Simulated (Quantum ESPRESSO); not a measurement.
# Tuning a hybrid functional on InP, part 2 of 3

Aim: the gap of InP for a series of mixing parameters, and the slope.

Quantum ESPRESSO 7.5; DFT PBE, scalar-relativistic, plane waves, PseudoDojo norm-conserving pseudopotentials, table sr-pbe-0.4.1-standard (the session's first sound run).

So far, gap on the ground-state mesh (eV): step 2 (ground state) 0.711.

The database entry behind the starting cell differs from later determinations by our own check (0.1 to 0.3 % short, probably kX units), so it need not match the best structure at ambient conditions.

### Step 3. Hybrid run, α = 0.01

A share α of the semilocal exchange (in the screened form, of its short-range part) is replaced by exact exchange; cell, mesh and files are the same in all hybrid runs, which are listed by α.

This step: DFT PBE0-type hybrid, scalar-relativistic, plane waves, PseudoDojo norm-conserving pseudopotentials, table sr-pbe-0.4.1-standard (Quantum ESPRESSO 7.5).

Input file scf.in:

```
&CONTROL
  calculation = 'scf'
  prefix      = 'x'
  outdir      = './tmp'
  pseudo_dir  = './pseudo'
  tprnfor     = .false.
  tstress     = .false.
/
&SYSTEM
  ibrav        = 0
  nat          = 2
  ntyp         = 2
  ecutwfc      = 70.0
  input_dft    = 'pbe0'
  occupations  = 'fixed'
  nbnd         = 11
  nqx1         = 4
  nqx2         = 4
  nqx3         = 4
  ecutfock     = 105
  exx_fraction = 0.01
/
&ELECTRONS
  conv_thr         = 1.0d-08
  mixing_beta      = 0.7
  electron_maxstep = 100
/
ATOMIC_SPECIES
 In    114.8180  In.upf
 P      30.9738  P.upf
CELL_PARAMETERS angstrom
     0.000000000    2.930500000    2.930500000
     2.930500000    0.000000000    2.930500000
     2.930500000    2.930500000    0.000000000
ATOMIC_POSITIONS crystal
 In     0.000000000   0.000000000   0.000000000
 P      0.750000000   0.750000000   0.750000000
K_POINTS automatic
 4 4 4 0 0 0
```

On the command line:

```sh
OMP_NUM_THREADS=1 mpirun -n 4 pw.x -nk 4 -in scf.in > scf.out
```

The program printed:

```text
[banner, memory and clock lines left out]
Program PWSCF v.7.5

     IMPORTANT: XC functional enforced from input :
     Exchange-correlation= PBE0
                           (   6   4   8   4   0   0   0)
     EXX-fraction              =        0.25
     Any further DFT definition will be discarded
     Please, verify this is what you really want

     EXX fraction changed:   0.01
     Message from routine setup :
     BEWARE: nonlinear core correction is not consistent with hybrid XC
     Message from routine setup:
     using ibrav=0 with symmetry is DISCOURAGED, use correct ibrav instead

     EXX: q-point mesh:     4    4    4
     EXX: setup a grid of 64 q-points centered on each k-point
     (k+q)-points:
   0.0000000   0.0000000   0.0000000         1    1
   0.1767767   0.1767767  -0.1767767         2    1
  -0.3535534  -0.3535534   0.3535534         3    1
  -0.1767767  -0.1767767   0.1767767         2   -1
   0.1767767  -0.1767767   0.1767767         2    4
   0.3535534   0.0000000  -0.0000000         4    1
  -0.1767767  -0.5303301   0.5303301         5    1
   0.0000000  -0.3535534   0.3535534         6    1
  -0.3535534   0.3535534  -0.3535534         3    4
  -0.1767767   0.5303301  -0.5303301         5    4
  -0.7071068  -0.0000000   0.0000000         7    1
   0.1767767  -0.5303301   0.5303301         5   -4
  -0.1767767   0.1767767  -0.1767767         2   -4
  -0.0000000   0.3535534  -0.3535534         6   -1
   0.1767767   0.5303301  -0.5303301         5   -1
  -0.3535534  -0.0000000   0.0000000         4   -1
[...]
0.5303301  -0.5303301   0.1767767         5   -9
   0.7071068  -0.3535534   0.0000000         8   -1
   0.1767767   0.5303301   0.5303301         5    2
  -0.3535534  -0.0000000  -0.3535534         6    6
   0.0000000  -0.0000000  -0.3535534         4   -9
  -0.5303301  -0.5303301   0.1767767         5   12
  -0.3535534  -0.3535534   0.0000000         6  -11
  -0.1767767  -0.1767767  -0.1767767         2    2

     G-vector sticks info

     bravais-lattice index     =            0
     lattice parameter (alat)  =       7.8317  a.u.
     unit-cell volume          =     339.6658 (a.u.)^3
     number of atoms/cell      =            2
     number of atomic types    =            2
     number of electrons       =        18.00
     number of Kohn-Sham states=           11
     kinetic-energy cutoff     =      70.0000  Ry
     charge density cutoff     =     280.0000  Ry
     cutoff for Fock operator  =     105.0000  Ry
     scf convergence threshold =      1.0E-08
     mixing beta               =       0.7000
     number of iterations used =            8  plain     mixing
     Exchange-correlation= PBE0
                           (   6   4   8   4   0   0   0)
     EXX-fraction              =        0.01

     celldm(1)=   7.831692  celldm(2)=   0.000000  celldm(3)=   0.000000
     celldm(4)=   0.000000  celldm(5)=   0.000000  celldm(6)=   0.000000

     crystal axes: (cart. coord. in units of alat)
               a(1) = (   0.000000   0.707107   0.707107 )
               a(2) = (   0.707107   0.000000   0.707107 )
               a(3) = (   0.707107   0.707107   0.000000 )

     reciprocal axes: (cart. coord. in units 2 pi/alat)
               b(1) = ( -0.707107  0.707107  0.707107 )
               b(2) = (  0.707107 -0.707107  0.707107 )
               b(3) = (  0.707107  0.707107 -0.707107 )

     PseudoPot. # 1 for In read from file:
     ./pseudo/In.upf
     Pseudo is Norm-conserving + core correction, Zval = 13.0
     Using radial grid of 1964 points,  6 beta functions with:
                l(1) =   0
                l(2) =   0
                l(3) =   1
                l(4) =   1
                l(5) =   2
                l(6) =   2

     PseudoPot. # 2 for P  read from file:
     ./pseudo/P.upf
     Pseudo is Norm-conserving + core correction, Zval =  5.0
     Using radial grid of 1298 points,  6 beta functions with:
                l(1) =   0
                l(2) =   0
                l(3) =   1
                l(4) =   1
                l(5) =   2
                l(6) =   2

     atomic species   valence    mass     pseudopotential
     In               13.00   114.81800     In( 1.00)
     P                 5.00    30.97380     P ( 1.00)

     24 Sym. Ops. (no inversion) found

   Cartesian axes

     site n.     atom                  positions (alat units)
         1        In     tau(   1) = (   0.0000000   0.0000000   0.0000000  )
         2        P      tau(   2) = (   1.0606602   1.0606602   1.0606602  )

     number of k points=     8
                       cart. coord. in units 2pi/alat
        k(    1) = (   0.0000000   0.0000000   0.0000000), wk =   0.0312500
        k(    2) = (   0.1767767   0.1767767  -0.1767767), wk =   0.2500000
        k(    3) = (  -0.3535534  -0.3535534   0.3535534), wk =   0.1250000
        k(    4) = (   0.3535534   0.0000000   0.0000000), wk =   0.1875000
        k(    5) = (  -0.1767767  -0.5303301   0.5303301), wk =   0.7500000
        k(    6) = (   0.0000000  -0.3535534   0.3535534), wk =   0.3750000
        k(    7) = (  -0.7071068   0.0000000   0.0000000), wk =   0.0937500
        k(    8) = (  -0.7071068   0.3535534   0.0000000), wk =   0.1875000

     Dense  grid:    26813 G-vectors     FFT dimensions: (  45,  45,  45)

     EXX: ACE will be initialized later

     Initial potential from superposition of free atoms

     starting charge      17.9960, renormalised to      18.0000
     Starting wfcs are   13 randomized atomic wfcs

     per-process dynamical memory:    22.8 Mb

     Self-consistent Calculation

     iteration #  1     ecut=    70.00 Ry     beta= 0.70
     Davidson diagonalization with overlap
     ethr =  1.00E-02,  avg # of iterations =  3.6

     Threshold (ethr) on eigenvalues was too large:
     Diagonalizing with lowered threshold

     Davidson diagonalization with overlap
     ethr =  6.07E-04,  avg # of iterations =  1.8

     total energy              =    -146.74148733 Ry
     estimated scf accuracy    <       0.11256128 Ry

     iteration #  2     ecut=    70.00 Ry     beta= 0.70
     Davidson diagonalization with overlap
     ethr =  6.25E-04,  avg # of iterations =  2.5

     total energy              =    -146.77334890 Ry
     estimated scf accuracy    <       0.03247350 Ry

     iteration #  3     ecut=    70.00 Ry     beta= 0.70
     Davidson diagonalization with overlap
     ethr =  1.80E-04,  avg # of iterations =  2.0

     total energy              =    -146.77921780 Ry
     estimated scf accuracy    <       0.00063496 Ry

     iteration #  4     ecut=    70.00 Ry     beta= 0.70
[...]
ethr =  2.99E-08,  avg # of iterations =  4.1

     total energy              =    -146.77944758 Ry
     estimated scf accuracy    <       0.00000005 Ry

     iteration #  7     ecut=    70.00 Ry     beta= 0.70
     Davidson diagonalization with overlap
     ethr =  3.03E-10,  avg # of iterations =  5.2

     total energy              =    -146.77944762 Ry
     estimated scf accuracy    <       0.00000007 Ry

     iteration #  8     ecut=    70.00 Ry     beta= 0.70
     Davidson diagonalization with overlap
     ethr =  3.03E-10,  avg # of iterations =  2.6

     End of self-consistent calculation

          k = 0.0000 0.0000 0.0000 (  3383 PWs)   bands (ev):

    -7.1005  -7.1005  -7.1005  -6.9539  -6.9539  -4.3372   7.1859   7.1859
     7.1859   7.8841  11.2477

          k = 0.1768 0.1768-0.1768 (  3371 PWs)   bands (ev):

    -7.1597  -7.0776  -7.0776  -6.9511  -6.9511  -3.6626   3.7296   6.6258
     6.6258   8.9639  11.9497

          k =-0.3536-0.3536 0.3536 (  3354 PWs)   bands (ev):

    -7.2141  -7.0626  -7.0626  -6.9400  -6.9400  -2.6152   1.4342   6.2105
     6.2105   8.6655  11.9658

          k = 0.3536 0.0000 0.0000 (  3359 PWs)   bands (ev):

    -7.1989  -7.0501  -7.0501  -6.9767  -6.9365  -3.4404   3.8363   5.7689
     5.7689   9.6476  10.3100

          k =-0.1768-0.5303 0.5303 (  3351 PWs)   bands (ev):

    -7.2372  -7.0397  -7.0273  -6.9732  -6.9327  -2.3557   1.8435   4.4596
     5.4387   9.7204  11.5604

          k = 0.0000-0.3536 0.3536 (  3378 PWs)   bands (ev):

    -7.2089  -7.0556  -7.0478  -6.9549  -6.9485  -2.7456   2.4016   4.3484
     6.1550  10.1730  12.2434

          k =-0.7071 0.0000 0.0000 (  3338 PWs)   bands (ev):

    -7.2795  -7.0042  -6.9973  -6.9973  -6.9192  -1.9585   1.4105   4.8565
     4.8565   8.9233   9.4322

          k =-0.7071 0.3536 0.0000 (  3380 PWs)   bands (ev):

    -7.2461  -7.0414  -7.0065  -6.9732  -6.9389  -1.8799   1.5616   4.2213
     4.2618  11.4679  11.5569

     highest occupied, lowest unoccupied level (ev):     7.1859    7.8841

!    total energy              =    -146.77944764 Ry
     estimated scf accuracy    <          9.0E-09 Ry

     convergence has been achieved in   8 iterations

     Using ACE for calculation of exact exchange

     EXX grid:     6183 G-vectors     FFT dimensions: (  25,  25,  25)
     ACE projected onto    11 (nbndproj) and applied to    11 (nbnd) bands

     EXX: now go back to refine exchange calculation

     per-process dynamical memory:   206.4 Mb

     Self-consistent Calculation

     iteration #  1     ecut=    70.00 Ry     beta= 0.70
     Davidson diagonalization with overlap
     ethr =  3.03E-10,  avg # of iterations =  9.1

     total energy              =    -146.50724846 Ry
     estimated scf accuracy    <       0.00004566 Ry

     iteration #  2     ecut=    70.00 Ry     beta= 0.70
     Davidson diagonalization with overlap
     ethr =  2.54E-07,  avg # of iterations =  2.0

     total energy              =    -146.50726246 Ry
     estimated scf accuracy    <       0.00000525 Ry

     iteration #  3     ecut=    70.00 Ry     beta= 0.70
     Davidson diagonalization with overlap
     ethr =  2.92E-08,  avg # of iterations =  2.0

     total energy              =    -146.50726373 Ry
     estimated scf accuracy    <       0.00000007 Ry

     iteration #  4     ecut=    70.00 Ry     beta= 0.70
     Davidson diagonalization with overlap
     ethr =  3.63E-10,  avg # of iterations =  3.9

     End of self-consistent calculation

          k = 0.0000 0.0000 0.0000 (  3383 PWs)   bands (ev):

    -7.1416  -7.1416  -7.1416  -6.9927  -6.9927  -4.4216   7.1582   7.1582
     7.1582   7.9069  11.2704

          k = 0.1768 0.1768-0.1768 (  3371 PWs)   bands (ev):

    -7.2027  -7.1184  -7.1184  -6.9899  -6.9899  -3.7424   3.6860   6.5938
     6.5938   8.9865  11.9772

          k =-0.3536-0.3536 0.3536 (  3354 PWs)   bands (ev):

    -7.2583  -7.1032  -7.1032  -6.9788  -6.9788  -2.6878   1.3752   6.1752
     6.1752   8.6883  11.9955

          k = 0.3536 0.0000 0.0000 (  3359 PWs)   bands (ev):

    -7.2424  -7.0906  -7.0906  -7.0159  -6.9751  -3.5190   3.7946   5.7319
     5.7319   9.6694  10.3378

          k =-0.1768-0.5303 0.5303 (  3351 PWs)   bands (ev):

    -7.2817  -7.0800  -7.0674  -7.0123  -6.9714  -2.4272   1.7878   4.4170
     5.3991   9.7453  11.5932

          k = 0.0000-0.3536 0.3536 (  3378 PWs)   bands (ev):

    -7.2530  -7.0960  -7.0882  -6.9937  -6.9873  -2.8196   2.3496   4.3051
     6.1197  10.1999  12.2771

          k =-0.7071 0.0000 0.0000 (  3338 PWs)   bands (ev):

    -7.3245  -7.0439  -7.0371  -7.0371  -6.9578  -2.0276   1.3524   4.8132
     4.8132   8.9452   9.4579

          k =-0.7071 0.3536 0.0000 (  3380 PWs)   bands (ev):

    -7.2909  -7.0816  -7.0464  -7.0122  -6.9777  -1.9484   1.5041   4.1774
     4.2167  11.4991  11.5920

     highest occupied, lowest unoccupied level (ev):     7.1582    7.9069

!    total energy              =    -146.50726375 Ry
     estimated scf accuracy    <          4.0E-09 Ry

     convergence has been achieved in   4 iterations

     Using ACE for calculation of exact exchange
     ACE projected onto    11 (nbndproj) and applied to    11 (nbnd) bands

     total energy              =    -146.50726389 Ry
     Harris-Foulkes estimate   =    -146.50726389 Ry
     est. exchange err (dexx)  =       0.00000014 Ry
     - averaged Fock potential =       0.28334471 Ry
     + Fock energy (ACE)       =      -0.14165471 Ry

     EXX: now go back to refine exchange calculation

     per-process dynamical memory:   202.9 Mb

     Self-consistent Calculation

     iteration #  1     ecut=    70.00 Ry     beta= 0.70
     Davidson diagonalization with overlap
     ethr =  3.63E-10,  avg # of iterations =  1.5

     Threshold (ethr) on eigenvalues was too large:
     Diagonalizing with lowered threshold

     Davidson diagonalization with overlap
     ethr =  6.85E-12,  avg # of iterations =  3.1

     End of self-consistent calculation

          k = 0.0000 0.0000 0.0000 (  3383 PWs)   bands (ev):

    -7.1415  -7.1415  -7.1415  -6.9926  -6.9926  -4.4214   7.1584   7.1584
     7.1584   7.9072  11.2705

          k = 0.1768 0.1768-0.1768 (  3371 PWs)   bands (ev):

    -7.2026  -7.1183  -7.1183  -6.9898  -6.9898  -3.7422   3.6862   6.5940
     6.5940   8.9867  11.9774

          k =-0.3536-0.3536 0.3536 (  3354 PWs)   bands (ev):

    -7.2583  -7.1031  -7.1031  -6.9788  -6.9788  -2.6875   1.3753   6.1754
     6.1754   8.6885  11.9956

          k = 0.3536 0.0000 0.0000 (  3359 PWs)   bands (ev):

    -7.2423  -7.0905  -7.0905  -7.0158  -6.9750  -3.5187   3.7948   5.7321
     5.7321   9.6696  10.3380

          k =-0.1768-0.5303 0.5303 (  3351 PWs)   bands (ev):

    -7.2816  -7.0800  -7.0674  -7.0123  -6.9713  -2.4270   1.7879   4.4171
     5.3993   9.7455  11.5934

          k = 0.0000-0.3536 0.3536 (  3378 PWs)   bands (ev):

    -7.2529  -7.0959  -7.0882  -6.9936  -6.9873  -2.8194   2.3498   4.3052
     6.1199  10.2000  12.2773

          k =-0.7071 0.0000 0.0000 (  3338 PWs)   bands (ev):

    -7.3244  -7.0438  -7.0371  -7.0371  -6.9577  -2.0273   1.3525   4.8133
     4.8133   8.9454   9.4581

          k =-0.7071 0.3536 0.0000 (  3380 PWs)   bands (ev):

    -7.2909  -7.0815  -7.0463  -7.0122  -6.9776  -1.9481   1.5042   4.1776
     4.2169  11.4993  11.5922

     highest occupied, lowest unoccupied level (ev):     7.1584    7.9072

!    total energy              =    -146.50726389 Ry
     estimated scf accuracy    <          1.6E-09 Ry

     convergence has been achieved in   1 iterations

     Using ACE for calculation of exact exchange
     ACE projected onto    11 (nbndproj) and applied to    11 (nbnd) bands
     BEWARE: negative dexx:  -0.424E-09

!!   total energy              =    -146.50726389 Ry
     Harris-Foulkes estimate   =    -146.50726389 Ry
     est. exchange err (dexx)  =          4.2E-10 Ry
     - averaged Fock potential =       0.28330914 Ry
     + Fock energy (ACE)       =      -0.14165443 Ry

     EXX self-consistency reached

     XML data file, charge density, pseudopotentials, collected wavefunctions
```

Wall time 16 s (4 MPI ranks of Arm Neoverse V2, shared host); peak memory 0.24 GiB; 65 s of CPU time.

Numbers from this step:

* free energy: -1993.3329 eV
* energy per atom: -996.6664 eV
* gap on the mesh of this run: 0.7488 eV

At α = 0.01 the gap is 0.749 eV.

### Step 4. Hybrid run, α = 0.05

Against step 3, at the same geometry, the exact exchange changes.

Changes to scf.in since step 3:

```diff
@@ -20,3 +20,3 @@
   ecutfock     = 105
-  exx_fraction = 0.01
+  exx_fraction = 0.05
 /
```

The program printed:

```text
[banner, memory and clock lines left out]
Program PWSCF v.7.5

     IMPORTANT: XC functional enforced from input :
     Exchange-correlation= PBE0
                           (   6   4   8   4   0   0   0)
     EXX-fraction              =        0.25
     Any further DFT definition will be discarded
     Please, verify this is what you really want

     EXX fraction changed:   0.05
     Message from routine setup :
     BEWARE: nonlinear core correction is not consistent with hybrid XC
[...]
convergence has been achieved in   1 iterations

     Using ACE for calculation of exact exchange
     ACE projected onto    11 (nbndproj) and applied to    11 (nbnd) bands
     BEWARE: negative dexx:  -0.305E-08

!!   total energy              =    -145.41913720 Ry
     Harris-Foulkes estimate   =    -145.41913720 Ry
     est. exchange err (dexx)  =          3.1E-09 Ry
     - averaged Fock potential =       1.41511486 Ry
     + Fock energy (ACE)       =      -0.70755718 Ry

     EXX self-consistency reached

     XML data file, charge density, pseudopotentials, collected wavefunctions
```

The job ended after 22 s (4 MPI ranks; peak memory 0.24 GiB; 86 s of CPU time).

At α = 0.05 the gap is 0.954 eV, +206 meV from α = 0.01.

### Step 5. Hybrid run, α = 0.1

Against step 4, at the same geometry, the exact exchange changes.

Changes to scf.in since step 4:

```diff
@@ -20,3 +20,3 @@
   ecutfock     = 105
-  exx_fraction = 0.05
+  exx_fraction = 0.1
 /
```

The program printed:

```text
[banner, memory and clock lines left out]
Program PWSCF v.7.5

     IMPORTANT: XC functional enforced from input :
     Exchange-correlation= PBE0
                           (   6   4   8   4   0   0   0)
     EXX-fraction              =        0.25
     Any further DFT definition will be discarded
     Please, verify this is what you really want

     EXX fraction changed:   0.10
     Message from routine setup :
     BEWARE: nonlinear core correction is not consistent with hybrid XC
[...]
convergence has been achieved in   1 iterations

     Using ACE for calculation of exact exchange
     ACE projected onto    11 (nbndproj) and applied to    11 (nbnd) bands
     BEWARE: negative dexx:  -0.582E-08

!!   total energy              =    -144.06035158 Ry
     Harris-Foulkes estimate   =    -144.06035158 Ry
     est. exchange err (dexx)  =          5.8E-09 Ry
     - averaged Fock potential =       2.82663159 Ry
     + Fock energy (ACE)       =      -1.41331554 Ry

     EXX self-consistency reached

     XML data file, charge density, pseudopotentials, collected wavefunctions
```

Elapsed: 27 s, on 4 MPI ranks; peak memory 0.24 GiB; 1.8 min of CPU time.

At α = 0.1 the gap is 1.216 eV, +262 meV from α = 0.05.

### Step 6. Hybrid run, α = 0.15

Against step 5, at the same geometry, the exact exchange changes.

Changes to scf.in since step 5:

```diff
@@ -20,3 +20,3 @@
   ecutfock     = 105
-  exx_fraction = 0.1
+  exx_fraction = 0.15
 /
```

The program printed:

```text
[banner, memory and clock lines left out]
Program PWSCF v.7.5

     IMPORTANT: XC functional enforced from input :
     Exchange-correlation= PBE0
                           (   6   4   8   4   0   0   0)
     EXX-fraction              =        0.25
     Any further DFT definition will be discarded
     Please, verify this is what you really want

     EXX fraction changed:   0.15
     Message from routine setup :
     BEWARE: nonlinear core correction is not consistent with hybrid XC
[...]
convergence has been achieved in   1 iterations

     Using ACE for calculation of exact exchange
     ACE projected onto    11 (nbndproj) and applied to    11 (nbnd) bands
     BEWARE: negative dexx:  -0.350E-08

!!   total energy              =    -142.70309798 Ry
     Harris-Foulkes estimate   =    -142.70309798 Ry
     est. exchange err (dexx)  =          3.5E-09 Ry
     - averaged Fock potential =       4.23451616 Ry
     + Fock energy (ACE)       =      -2.11725763 Ry

     EXX self-consistency reached

     XML data file, charge density, pseudopotentials, collected wavefunctions
```

It took 36 s on 4 MPI ranks; peak memory 0.24 GiB; 2.4 min of CPU time.

At α = 0.15 the gap is 1.483 eV, +266 meV from α = 0.1.

[end of part 2 of 3]

[Launcher and loader lines and one remark on files are left out of these logs.]

[Logs are printed without paths, hosts, clocks, repeated set-up lines and the standing remarks that a program may print on its own settings, such as how far it seeks lower states.]

[Hosts, paths, dates, database ids (printed as entryN), source tags and the programs' standing remarks are cut or masked in the printed files.]
